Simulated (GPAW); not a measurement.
## Energy-loss spectra of MoS2 at finite momentum

Aim: the loss function of MoS2 against energy and momentum transfer, as electron energy-loss or inelastic X-ray scattering sees it. The cell comes from an older database entry, whose edges can differ from later determinations, mostly by under a per cent.

Calculated with GPAW 26.7.0; DFT, LDA, plane-wave PAW (GPAW data sets), scalar-relativistic, RPA, finite momentum transfer.

The database entry behind the starting cell differs from later determinations by our own check (about 0.3 % long), so it need not match the best structure at ambient conditions.

## 1. The starting structure

Symmetry: P6_3/mmc, No. 194, hexagonal system. Conventional cell: a = 3.169 Å, b = 3.169 Å, c = 12.324 Å, α = 90.00°, β = 90.00°, γ = 120.00°. Nearest to Mo lie 6 S at 2.41 Å. Nearest to S lie 3 Mo at 2.41 Å. Farther neighbours and most contacts between anions are not listed.

As a file:

```cif
data_structure
_symmetry_space_group_name_H-M 'P 1'
_symmetry_Int_Tables_number 1
_cell_length_a 3.1690
_cell_length_b 3.1690
_cell_length_c 12.3240
_cell_angle_alpha 90.000
_cell_angle_beta 90.000
_cell_angle_gamma 120.000
_cell_volume 107.18
loop_
_atom_site_label
_atom_site_type_symbol
_atom_site_fract_x
_atom_site_fract_y
_atom_site_fract_z
_atom_site_occupancy
Mo1 Mo 0.66667 0.33333 0.75000 1
Mo2 Mo 0.33333 0.66667 0.25000 1
S3 S 0.66667 0.33333 0.37700 1
S4 S 0.33333 0.66667 0.87700 1
S5 S 0.66667 0.33333 0.12300 1
S6 S 0.33333 0.66667 0.62300 1
```

## 2. Bands for the response

The response needs many more empty bands than the density does.

This step: DFT, LDA, plane-wave PAW (GPAW data sets), scalar-relativistic, bands at fixed density (GPAW 26.7.0).

nscf.py reads:

```python
from ase.dft.bandgap import bandgap
from gpaw import GPAW, FermiDirac

calc = GPAW('gs.gpw').fixed_density(kpts={'size': (12, 12, 3), 'gamma': True}, nbands=108, convergence={'bands': 102},
                                    occupations=FermiDirac(0.001), txt='nscf.txt')
print('gap (eV)', bandgap(calc, output=None)[0])
print('direct gap (eV)', bandgap(calc, direct=True, output=None)[0])
print('top band over the Fermi level (eV)', min(calc.get_eigenvalues(kpt=k)[101] for k in range(len(calc.get_ibz_k_points()))) - calc.get_fermi_level())
calc.write('full.gpw', mode='all')
```

Started as:

```sh
$ OMP_NUM_THREADS=1 python nscf.py
```

Numbers of over 12 decimals in the logs are rounded to 6 here.

The program printed:

```text
Diagonalizing LCAO Hamiltonian
Converting LCAO to pw mode
convergence criteria:
- Maximum integral of absolute [eigenst]ate change: 4e-08 eV^2 / valence electron
maximum number of iterations: 150

SCF iterations
|iter     |      energy | eigst |  dens |
|iter:   1||             | +3.67 |       |
|iter:   2||             | +2.50 |       |
|iter:   3||             | +1.57 |       |
[...]
|iter:  26||             | -7.10 |       |
|iter:  27||             | -7.39 |       |
|iter:  28||             | -7.60c|       |
SCF steps: 28
  __  _  _
 | _ |_)|_||  |
 |__||  | ||/\| - 26.7.0

Versions:
  Python: 3.12.14
  ASE:    3.29.0
  Numpy:  2.5.5
  Scipy:  1.18.1
  Libxc:  7.0.0

Input parameters:
  mode=PW(ecut=500.0),
  convergence={'bands': 102},
  gpts=array([18, 18, 64]),
  kpts=MonkhorstPack(size=(12, 12, 3), gamma=True),
  maxiter=150,
  nbands=108,
  occupations=Occupations(name='fermi-dirac', width=0.001, fixmagmom=False),
  parallel={},
  xc=XC(name='LDA')

--- standard output ---
gap (eV) 0.809349
direct gap (eV) 1.636143
top band over the Fermi level (eV) 34.839965
```

Wall time 13 min (1 thread of Arm Neoverse V1, shared host); peak memory 0.46 GiB.

Read-outs, printed or worked out from the files:

```
gap on the k-mesh      : 0.8093 eV
direct gap on the mesh : 1.636 eV
```

## 3. Loss at finite momentum

At finite momentum transfer the loss function −Im 1/ε shows plasmons and single-particle transitions.

This step: DFT, LDA, plane-wave PAW (GPAW data sets), scalar-relativistic, RPA, finite momentum transfer (GPAW 26.7.0).

eels.py reads:

```python
import numpy as np
from gpaw.response.df import DielectricFunction

df = DielectricFunction('full.gpw', frequencies={'type': 'nonlinear', 'domega0': 0.03, 'omega2': 8},
                        ecut=50,
                        eta=0.15,
                        nbands=102,
                        txt='df.txt')
for i, q_c in enumerate([[0.0833333333, 0.0000000000, 0.0000000000], [0.1666666667, 0.0000000000, 0.0000000000], [0.2500000000, 0.0000000000, 0.0000000000], [0.3333333333, 0.0000000000, 0.0000000000], [0.4166666667, 0.0000000000, 0.0000000000]]):
    df.get_eels_spectrum(xc='RPA', q_c=np.array(q_c), filename=f'eels_{i}.csv')
```

Started as:

```sh
$ OMP_NUM_THREADS=1 python eels.py
```

The program printed:

```text
Using integrator: PointIntegrator
NonLinearFrequencyDescriptor(from 0.000 to 99.342 eV, 540 points)
Nonperiodic BCs:  [False False False]
Using integrator: PointIntegrator
NonLinearFrequencyDescriptor(from 0.000 to 99.342 eV, 540 points)
Nonperiodic BCs:  [False False False]

Calculating chi0 body with:
    Ground state adapter containing:
    Number of spins: 1
    Number of kpoints: 432
    Number of irreducible kpoints: 50
    Number of completely occupied states: 26
    Number of partially occupied states: 26

    Linear response parametrization:
    q_c: [0.0833333333, 0.0, 0.0]
    Number of frequency points: 540
    Planewave cutoff: 50.0
    Number of bands: 102
    Number of planewaves: 81
    Broadening (eta): 0.15

Integrating chi0 body.

Symmetries of q_c:
    Direct symmetries (Uq -> q): 2
    Indirect symmetries (TUq -> q): 0
In total 2 allowed symmetries.

234 groups of equivalent kpoints. 45.833333% reduction.

Integral kind: spectral function
```

The job ended after 14 min (1 thread; peak memory 0.46 GiB).

Numbers from this step:

```
centre of weight of the strongest loss peak in the window : 23.58 eV
```

The momentum lies along (0.87, 0.50, 0.00); shown as far as the bands summed reach, 35 eV. Loss function −Im 1/ε(q,E) against energy loss; read off at these points:

```tsv
energy loss (eV)	q = 0.19 Å⁻¹	q = 0.38 Å⁻¹	q = 0.57 Å⁻¹	q = 0.76 Å⁻¹	q = 0.95 Å⁻¹
0.0	0	0	0	0	0
2.0	0.0130	0.0112	0.0128	0.0135	0.0111
4.0	0.0654	0.0733	0.0791	0.0798	0.0736
6.0	0.116	0.106	0.105	0.107	0.113
8.0	0.270	0.264	0.246	0.217	0.194
10.0	0.233	0.246	0.258	0.291	0.291
12.0	0.288	0.272	0.249	0.248	0.219
14.0	0.415	0.402	0.382	0.366	0.318
16.0	0.596	0.583	0.567	0.509	0.432
18.0	0.954	0.864	0.777	0.730	0.647
20.0	1.27	1.19	1.08	0.922	0.813
22.0	2.42	2.11	1.62	1.27	1.04
23.7	2.96	2.90	2.44	1.90	1.53
24.0	2.95	2.86	2.46	2.00	1.63
24.8	2.94	2.72	2.60	2.25	1.87
25.1	2.63	2.63	2.55	2.27	1.95
26.0	1.82	1.88	2.06	2.01	1.82
28.0	0.772	0.860	0.972	1.19	1.44
30.0	0.377	0.444	0.556	0.714	0.872
32.0	0.205	0.244	0.305	0.372	0.505
34.0	0.137	0.150	0.180	0.224	0.297
```

The loss function −Im 1/ε(q,E) (q = 0.19 Å⁻¹) has its highest peak at 23.9 eV.

## 4. Summary of results

* centre of weight of the strongest loss peak in the window (loss at finite momentum, q = 0.19 per Å): 23.6 eV

What this shows: At q = 0.19 Å⁻¹ the loss function has distinct maxima near 8.5 eV, 23.8 eV and 24.8 eV. Loss at finite momentum: the centre of weight of the main loss peak, taken over the points above half height, moves from 23.6 eV at q = 0.19 Å⁻¹ to 25.6 eV at 0.95 Å⁻¹. Heights and fine structure depend on the k-mesh and the broadening typed. The window ends at 35 eV, and stronger loss can lie above it. Excitons are missing, and the LDA gap sets the onset of loss too low as a rule.

[Machine, clock and banner lines and Python warnings are left out of the logs.]

[Logs are printed without paths, hosts, clocks, repeated set-up lines and the standing remarks that a program may print on its own settings, such as how far it seeks lower states.]

[Hosts, paths, dates, database ids (printed as entryN), source tags and the programs' standing remarks are cut or masked in the printed files.]
